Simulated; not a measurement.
# AlHO2: complex band structure

Aim: the decay constants that govern tunnelling through AlHO2.

Method: PBE DFT, plane waves, PAW files, in the first sound run; inputs show where later runs differ.

Most raw output is cut from this account.

**1. Starting point**

Symmetry: Cmc2_1, No. 36, orthorhombic system. Conventional cell: a = 2.862 Å, b = 11.955 Å, c = 3.701 Å, α = 90.00°, β = 90.00°, γ = 90.00°. Nearest to Al lie 6 O at 1.88 to 1.94 Å. H has 1 O at 1.00 Å nearest. O has 4 Al at 1.88 to 1.94 Å nearest. O has 2 H at 1.00 to 1.63 Å and 2 Al at 1.89 Å nearest. Farther neighbours and most contacts between anions are not listed.

**2. The bulk crystal and its band edges**

The energy window and the wavevectors of the next steps follow from the band edges, so these are searched first, off the mesh as well.

Contents of input.yaml:

```yaml
crystal:
  lattice:
    - [1.43122661, -5.97758041, 0.0]
    - [1.43122661, 5.97758041, 0.0]
    - [0.0, 0.0, 3.70066778]
  atoms:
    - { symbol: Al, position: [0.31902984, 0.68097016, 0.74877978] }
    - { symbol: Al, position: [0.68097016, 0.31902984, 0.24877978] }
    - { symbol: H, position: [0.98045756, 0.01954244, 0.56154295] }
    - { symbol: H, position: [0.01954244, 0.98045756, 0.06154295] }
    - { symbol: O, position: [0.7090599, 0.2909401, 0.74814224] }
    - { symbol: O, position: [0.2909401, 0.7090599, 0.24814224] }
    - { symbol: O, position: [0.92189033, 0.07810967, 0.75282004] }
    - { symbol: O, position: [0.07810967, 0.92189033, 0.25282004] }
kpoints:
  mp_grid: { grid: [8, 8, 6] }
  band_path: { path: [VBM, CBM], npoints: 30 }
scf:
  occupations: { method: fixed }
hamiltonian:
  xc: pbe
output:
  eigenvalues: true
```

The run is started by

```sh
$ dft run input.yaml --threads 2 --pin off --max-ram 4096MiB --backend cpu --events-out ev --progress --plain --runs-dir out
```

It took 27 s on 2 threads of Arm Neoverse N1, shared host; peak memory 0.38 GiB; 47 s of CPU time.

Numbers from this step:

```
free energy         : -3384.8027 eV
Fermi energy        : 5.357 eV
gap on the k-mesh   : 5.566 eV
gap on path         : 5.566 eV, by band count; negative where bands overlap
direct gap on path  : 5.571 eV
edge places on path : 0, 2.195 1/A along the path
```

Electronic bands along the path, in eV, zero at the Fermi level (highest filled level under fixed occupations); v1 is the highest filled band, c1 the lowest empty one:

```csv
point,v4,v3,v2,v1,c1,c2
VBM,-1.64,-1.46,-1.16,0.00,6.93,7.80
halfway,-2.09,-1.60,-1.04,-0.93,9.33,10.42
CBM,-1.34,-0.72,-0.70,0.00,5.57,9.18
```

The searched edges give 5.57 eV, as on the mesh.

**3. Complex bands**

This step: PBE DFT, plane waves, PAW files; complex bands by layer matching along the plane's normal.

The same crystal is laid in a cell whose first two vectors span the (010) plane (indices of the standard conventional cell, whose axes can be ordered otherwise than in the bulk input). At fixed energy and wavevector in the plane the solver finds all kz, real and complex. A few wavevectors are listed, (0, 0) and (0.5, 0) in units of the plane's reciprocal vectors; the slowest state needn't be among them.

Contents of input.yaml:

```yaml
crystal:
  lattice:
    - [3.70066778, 0.0, 0.0]
    - [0.0, 2.86245322, 0.0]
    - [0.0, 1.43122661, 5.97758041]
  atoms:
    - { symbol: Al, position: [0.74877978, 0.31902984, 0.36194032] }
    - { symbol: Al, position: [0.24877978, 0.68097016, 0.63805968] }
    - { symbol: H, position: [0.56154295, 0.98045756, 0.03908488] }
    - { symbol: H, position: [0.06154295, 0.01954244, 0.96091512] }
    - { symbol: O, position: [0.74814224, 0.7090599, 0.5818802] }
    - { symbol: O, position: [0.24814224, 0.2909401, 0.4181198] }
    - { symbol: O, position: [0.75282004, 0.92189033, 0.15621934] }
    - { symbol: O, position: [0.25282004, 0.07810967, 0.84378066] }
kpoints:
  mp_grid: { grid: [6, 8, 8] }
scf:
  occupations: { method: fixed }
hamiltonian:
  xc: pbe
output:
  eigenvalues: true
  transmission:
    leads: [[0, 0]]
    kpoints: [[0.0, 0.0], [0.5, 0.0]]
    e_range: [-1.0, 6.57]
    de: 0.13
```

The job ended after 22 s (2 threads; peak memory 0.38 GiB).

Numbers from this step:

| Property | Result |
| --- | --- |
| level to which the leads are filled | 2.783 eV from the Fermi level |
| decay constant at the filling level, zone centre | 0.4052 Å⁻¹ |
| decay constant at the filling level, slowest listed point | 0.4052 Å⁻¹ |

K parallel (0, 0); values up to 1.5 1/Å, a degenerate pair printed once or twice; energies at which all values exceed this have no row. The Im kz of the slowest decaying states by energy, zero at the highest filled level on the SCF mesh:

```csv
energy (eV),decay 1 (Å⁻¹),decay 2 (Å⁻¹),decay 3 (Å⁻¹),decay 4 (Å⁻¹)
-1.000,0.469,0.658,-,-
-0.480,0.162,0.316,0.673,0.704
0.040,0.276,0.543,0.663,0.744
0.560,0.336,0.670,0.811,1.17
0.950,0.366,0.709,0.916,1.13
1.470,0.392,0.728,1.14,1.18
1.990,0.405,0.734,1.05,1.27
2.510,0.408,0.733,0.968,1.26
3.030,0.400,0.728,0.926,1.22
3.550,0.382,0.718,0.897,1.17
3.940,0.359,0.708,0.879,1.13
4.460,0.314,0.692,0.858,1.07
4.980,0.242,0.672,0.836,1.02
5.500,0.0858,0.648,0.815,0.959
6.020,0.619,0.791,0.897,1.33
6.540,0.585,0.766,0.831,1.32
```

K parallel (0.5, 0); values up to 1.5 1/Å, a degenerate pair printed once or twice; energies at which all values exceed this have no row. The Im kz of the slowest decaying states by energy, zero at the highest filled level on the SCF mesh:

```csv
energy (eV),decay 1 (Å⁻¹),decay 2 (Å⁻¹),decay 3 (Å⁻¹),decay 4 (Å⁻¹)
-1.00,0.0463,0.0463,0.740,1.32
-0.74,0.880,1.32,-,-
-0.35,0.275,0.275,0.999,1.31
-0.09,0.383,1.05,1.30,-
0.04,0.424,0.424,1.07,1.29
0.17,0.461,0.461,1.09,1.28
0.56,0.553,1.14,1.25,-
0.82,0.605,0.605,1.16,1.23
1.08,0.654,0.654,1.18,1.20
1.47,0.723,0.723,1.15,1.15
1.73,0.768,1.12,1.22,-
1.99,0.812,1.08,1.23,-
2.38,0.876,0.876,1.01,1.24
2.64,0.915,0.915,0.971,0.971
2.90,0.931,0.931,0.948,0.948
3.16,0.894,0.976,1.26,1.47
3.55,0.847,1.01,1.01,1.26
3.81,0.819,0.819,1.02,1.26
4.07,0.793,1.03,1.03,1.26
4.46,0.757,1.03,1.26,1.38
4.72,0.734,1.03,1.25,1.37
4.98,0.711,1.03,1.25,1.35
5.37,0.677,1.02,1.02,1.24
5.63,0.654,1.02,1.24,1.30
5.89,0.629,1.01,1.23,1.28
6.28,0.590,0.989,0.989,1.22
6.54,0.562,0.975,1.22,1.23
```

At the listed wavevectors the last open channel is at -0.61 eV and the next at +5.63 eV on the grid, wider than the gap, since narrow bands can fall between grid energies. At +2.77 eV, the grid energy nearest the filling level (the middle of the gap on the SCF mesh), the slowest state at the listed wavevectors decays with κ = 0.405 Å⁻¹, its amplitude falling by e over 2.5 Å. Through 1 nm of this crystal that state's transmission falls by exp(−2 × 0.405 Å⁻¹ × 10 Å) = 3.0e-4.

**4. Decay over the two-dimensional zone**

The listed points could miss the slowest state, so one energy near mid-gap is solved on a mesh of 16×24.

Edit input.yaml of step 3 so:

```diff
@@ -22,6 +22,2 @@
   eigenvalues: true
-  transmission:
-    leads: [[0, 0]]
-    kpoints: [[0.0, 0.0], [0.5, 0.0]]
-    e_range: [-1.0, 6.57]
-    de: 0.13
+  transmission: { leads: [[0, 0]], kmesh: [16, 24], e_range: [2.78, 2.79], de: 0.05 }
```

Wall time 51 s (2 threads); peak memory 0.38 GiB.

Numbers from this step:

| Property | Result |
| --- | --- |
| least decay constant on the mesh | 0.405 Å⁻¹ |

Slowest decay constant (1/Å; 0 where a channel is open) over k1 and k2. At 2.7800 eV from the Fermi level.

Ten even steps from '0' (0.41) to '9' (1.02):
```
5444555555555444
5544455555554445
5544455555554445
5554444434444455
6555443333344555
6655432222234556
6665422212224566
7665321111123566
8755321101123557
9654321000123456
9644321000123446
8544321000123445
9644321000123446
9654321000123456
8755321101123557
7665321111123566
6665422212224566
6655432222234556
6555443333344555
5554444434444455
5544455555554445
5544455555554445
5444555555555444
5444556666655444
```
Columns: k1 (b1) from -0.5 to 0.438; rows upwards: k2 (b2) from -0.5 to 0.458.

The least value on the mesh is 0.405 Å⁻¹ at +2.78 eV. At that energy the listed points give about 0.405 Å⁻¹ by interpolation, so the mesh holds no clearly slower state.

**5. Decaying states in the gap**

The same for the (100) plane, at (0, 0) and (0.5, 0), to see how the decay depends on direction.

Contents of input.yaml:

```yaml
crystal:
  lattice:
    - [3.70066778, 0.0, 0.0]
    - [0.0, 11.95516082, 0.0]
    - [0.0, 5.97758041, 1.43122661]
  atoms:
    - { symbol: Al, position: [0.74877978, 0.31902984, 0.0] }
    - { symbol: Al, position: [0.24877978, 0.68097016, 0.0] }
    - { symbol: H, position: [0.56154295, 0.98045756, 0.0] }
    - { symbol: H, position: [0.06154295, 0.01954244, 0.0] }
    - { symbol: O, position: [0.74814224, 0.7090599, 0.0] }
    - { symbol: O, position: [0.24814224, 0.2909401, 0.0] }
    - { symbol: O, position: [0.75282004, 0.92189033, 0.0] }
    - { symbol: O, position: [0.25282004, 0.07810967, 0.0] }
kpoints:
  mp_grid: { grid: [6, 15, 15] }
scf:
  occupations: { method: fixed }
hamiltonian:
  xc: pbe
output:
  eigenvalues: true
  transmission:
    leads: [[0, 0]]
    kpoints: [[0.0, 0.0], [0.5, 0.0]]
    e_range: [-1.0, 6.57]
    de: 0.19
```

It took 0.04 s on 2 threads; peak memory 0.033 GiB.

The program refused the input before any cycle.

The program's message: “Error: lattice basis is severely non-reduced: shortest translation is 2.8625 Å, but the {-1,0,1}³ search on the as-given basis sees 3.7007 Å — symmetry detection works on the as-given basis, and so do …”

**6. Decay over the two-dimensional zone**

Edit input.yaml of step 5 so:

```diff
@@ -22,6 +22,2 @@
   eigenvalues: true
-  transmission:
-    leads: [[0, 0]]
-    kpoints: [[0.0, 0.0], [0.5, 0.0]]
-    e_range: [-1.0, 6.57]
-    de: 0.19
+  transmission: { leads: [[0, 0]], kmesh: [16, 24], e_range: [2.78, 2.79], de: 0.05 }
```

Elapsed: 0.11 s, on 2 threads; peak memory 0.033 GiB.

The program refused the input before any cycle.

The program's message: “Error: lattice basis is severely non-reduced: shortest translation is 2.8625 Å, but the {-1,0,1}³ search on the as-given basis sees 3.7007 Å — symmetry detection works on the as-given basis, and so do …”

**7. Band edges at another level**

The geometry of step 2 again, with the functional changed.

Total energies of two functionals don't compare.

This step: LDA DFT, plane waves, PAW files.

The edges again with LDA, at the same atoms.

Contents of input.yaml:

```yaml
crystal:
  lattice:
    - [1.43122661, -5.97758041, 0.0]
    - [1.43122661, 5.97758041, 0.0]
    - [0.0, 0.0, 3.70066778]
  atoms:
    - { symbol: Al, position: [0.31902984, 0.68097016, 0.74877978] }
    - { symbol: Al, position: [0.68097016, 0.31902984, 0.24877978] }
    - { symbol: H, position: [0.98045756, 0.01954244, 0.56154295] }
    - { symbol: H, position: [0.01954244, 0.98045756, 0.06154295] }
    - { symbol: O, position: [0.7090599, 0.2909401, 0.74814224] }
    - { symbol: O, position: [0.2909401, 0.7090599, 0.24814224] }
    - { symbol: O, position: [0.92189033, 0.07810967, 0.75282004] }
    - { symbol: O, position: [0.07810967, 0.92189033, 0.25282004] }
kpoints:
  mp_grid: { grid: [8, 8, 6] }
  band_path: { path: [VBM, CBM], npoints: 30 }
scf:
  occupations: { method: fixed }
hamiltonian:
  xc: lda
output:
  eigenvalues: true
```

Run time: 28 s. Hardware: 2 threads; peak memory 0.38 GiB.

Numbers from this step:

```
free energy        : -3287.3650 eV
Fermi energy       : 5.016 eV
gap on the k-mesh  : 5.354 eV
gap on path        : 5.354 eV, by band count; negative where bands overlap
direct gap on path : 5.359 eV
```

Electronic bands along the path, in eV, zero at the Fermi level (highest filled level under fixed occupations); v1 is the highest filled band, c1 the lowest empty one:

```csv
point,v4,v3,v2,v1,c1,c2
VBM,-1.64,-1.50,-1.18,0.00,6.62,7.68
halfway,-2.12,-1.61,-1.06,-0.95,9.02,10.09
CBM,-1.33,-0.73,-0.71,0.00,5.35,8.79
```

The searched edges give 5.35 eV, as on the mesh.

For the gap on path, step 2 gave 5.57 eV; this run, with LDA, gives 5.35 eV.

**8. Complex bands at another level**

This step: LDA DFT, plane waves, PAW files; complex bands by layer matching along the plane's normal.

The complex bands at that level, over its own gap, at (0, 0) and (0.5, 0).

Contents of input.yaml:

```yaml
crystal:
  lattice:
    - [3.70066778, 0.0, 0.0]
    - [0.0, 2.86245322, 0.0]
    - [0.0, 1.43122661, 5.97758041]
  atoms:
    - { symbol: Al, position: [0.74877978, 0.31902984, 0.36194032] }
    - { symbol: Al, position: [0.24877978, 0.68097016, 0.63805968] }
    - { symbol: H, position: [0.56154295, 0.98045756, 0.03908488] }
    - { symbol: H, position: [0.06154295, 0.01954244, 0.96091512] }
    - { symbol: O, position: [0.74814224, 0.7090599, 0.5818802] }
    - { symbol: O, position: [0.24814224, 0.2909401, 0.4181198] }
    - { symbol: O, position: [0.75282004, 0.92189033, 0.15621934] }
    - { symbol: O, position: [0.25282004, 0.07810967, 0.84378066] }
kpoints:
  mp_grid: { grid: [6, 8, 8] }
scf:
  occupations: { method: fixed }
hamiltonian:
  xc: lda
output:
  eigenvalues: true
  transmission:
    leads: [[0, 0]]
    kpoints: [[0.0, 0.0], [0.5, 0.0]]
    e_range: [-1.0, 6.35]
    de: 0.12
```

It took 22 s on 2 threads; peak memory 0.38 GiB; 38 s of CPU time.

Numbers from this step:

- level to which the leads are filled: 2.677 eV from the Fermi level
- decay constant at the filling level, zone centre: 0.3965 Å⁻¹
- decay constant at the filling level, slowest listed point: 0.3965 Å⁻¹

K parallel (0, 0); values up to 1.5 1/Å, a degenerate pair printed once or twice; energies at which all values exceed this have no row. Table of Im kz of the slowest decaying states by energy, zero at the highest filled level on the SCF mesh:

```csv
energy (eV),decay 1 (Å⁻¹),decay 2 (Å⁻¹),decay 3 (Å⁻¹),decay 4 (Å⁻¹)
-1.000,0.460,0.641,-,-
-0.520,0.148,0.290,0.656,0.684
-0.040,0.260,0.511,0.533,0.720
0.440,0.321,0.637,0.777,1.14
1.040,0.366,0.695,0.942,1.12
1.520,0.387,0.708,1.16,1.18
2.000,0.398,0.712,1.04,1.27
2.480,0.399,0.710,0.963,1.24
2.960,0.391,0.704,0.923,1.19
3.440,0.373,0.695,0.895,1.15
4.040,0.334,0.678,0.867,1.08
4.520,0.282,0.661,0.847,1.03
5.000,0.194,0.640,0.827,0.979
5.480,0.616,0.806,0.923,1.33
5.960,0.587,0.785,0.863,1.32
```

K parallel (0.5, 0); values up to 1.5 1/Å, a degenerate pair printed once or twice; energies at which all values exceed this have no row. The Im kz of the slowest decaying states by energy, zero at the highest filled level on the SCF mesh:

```csv
energy (eV),decay 1 (Å⁻¹),decay 2 (Å⁻¹),decay 3 (Å⁻¹),decay 4 (Å⁻¹)
-1.00,0.00651,0.00696,0.737,1.31
-0.76,0.864,1.30,-,-
-0.40,0.246,0.246,0.976,1.29
-0.16,0.357,0.357,1.03,1.28
-0.04,0.399,1.05,1.27,-
0.20,0.468,1.09,1.25,-
0.44,0.526,0.526,1.11,1.24
0.80,0.602,1.15,1.20,-
1.04,0.649,1.17,1.18,-
1.40,0.715,1.13,1.19,-
1.64,0.758,0.758,1.09,1.20
1.88,0.801,1.06,1.21,-
2.24,0.862,0.862,0.998,1.22
2.48,0.900,0.958,0.958,1.23
2.84,0.903,0.947,1.24,1.47
3.08,0.870,0.870,0.972,0.972
3.44,0.827,0.999,1.24,1.43
3.68,0.801,1.01,1.24,1.42
3.92,0.777,0.777,1.02,1.02
4.28,0.744,1.03,1.24,1.37
4.52,0.723,1.03,1.24,1.36
4.88,0.691,1.02,1.02,1.24
5.12,0.670,0.670,1.02,1.02
5.48,0.638,1.01,1.23,1.29
5.72,0.615,0.999,1.22,1.27
6.08,0.579,0.983,1.21,1.24
6.32,0.553,0.970,0.970,1.21
```

At the listed wavevectors the last open channel is at -0.64 eV and the next at +5.36 eV on the grid, wider than the gap, since narrow bands can fall between grid energies. At +2.72 eV, the grid energy nearest the filling level (the middle of the gap on the SCF mesh), the slowest state at the listed wavevectors decays with κ = 0.397 Å⁻¹, its amplitude falling by e over 2.5 Å; the first such run, plane (010), gave 0.405 Å⁻¹.

**9. The same cell, other settings**

This step: PBE DFT, plane waves, PAW files; complex bands by layer matching along the plane's normal; changed: output.transmission.kpoints = null, output.transmission.kmesh = [8, 8, 1], scf.max_iter = 80.

This run repeats an earlier one, its twin (the complex run, plane (010)), with three settings changed (output.transmission.kpoints, scf.max_iter, output.transmission.kmesh; files written aside). The setting was drawn as a possible misstep, on purpose. Where the input is shown as a difference, that is against the step before, not the twin.

Edit input.yaml of step 8 so:

```diff
@@ -18,4 +18,5 @@
   occupations: { method: fixed }
+  max_iter: 80
 hamiltonian:
-  xc: lda
+  xc: pbe
 output:
@@ -24,4 +25,4 @@
     leads: [[0, 0]]
-    kpoints: [[0.0, 0.0], [0.5, 0.0]]
-    e_range: [-1.0, 6.35]
-    de: 0.12
+    e_range: [-1.0, 6.57]
+    de: 0.13
+    kmesh: [8, 8, 1]
```

The job ended after 0.05 s (2 threads; peak memory 0.022 GiB).

The input was rejected at the start.

The program's message: “Error: YAML parse error: error: line 28 column 5: invalid length 3, expected a tuple of size 2”

The change that led to it: output.transmission.kpoints = null and output.transmission.kmesh = [8, 8, 1].

**10. Results**

```
band gap                                         : 5.57 eV
least decay constant at mid-gap, normal to (010) : 0.405 Å⁻¹
least decay constant on a mesh, normal to (010)  : 0.405 Å⁻¹
least decay constant, LDA                        : 0.397 Å⁻¹
```

**Reading.** With PBE, the slowest decay at the wavevectors tried is κ = 0.405 Å⁻¹, normal to (010). Through such a film the transmission near mid-gap falls as exp(−2κd), a factor of ten every 2.8 Å. A free electron under a barrier of half the gap would need a mass of 0.22 mₑ to decay at this rate. With LDA the gap goes from 5.57 to 5.35 eV and the decay constant, over the first 2 listed wavevectors, from 0.405 to 0.397 Å⁻¹. A semilocal functional narrows gaps, so real decay constants are likely larger.

[Logs are printed without paths, hosts, clocks, repeated set-up lines and the standing remarks that a program may print on its own settings, such as how far it seeks lower states.]

[Hosts, paths, dates, database ids (printed as entryN), source tags and the programs' standing remarks are cut or masked in the printed files.]
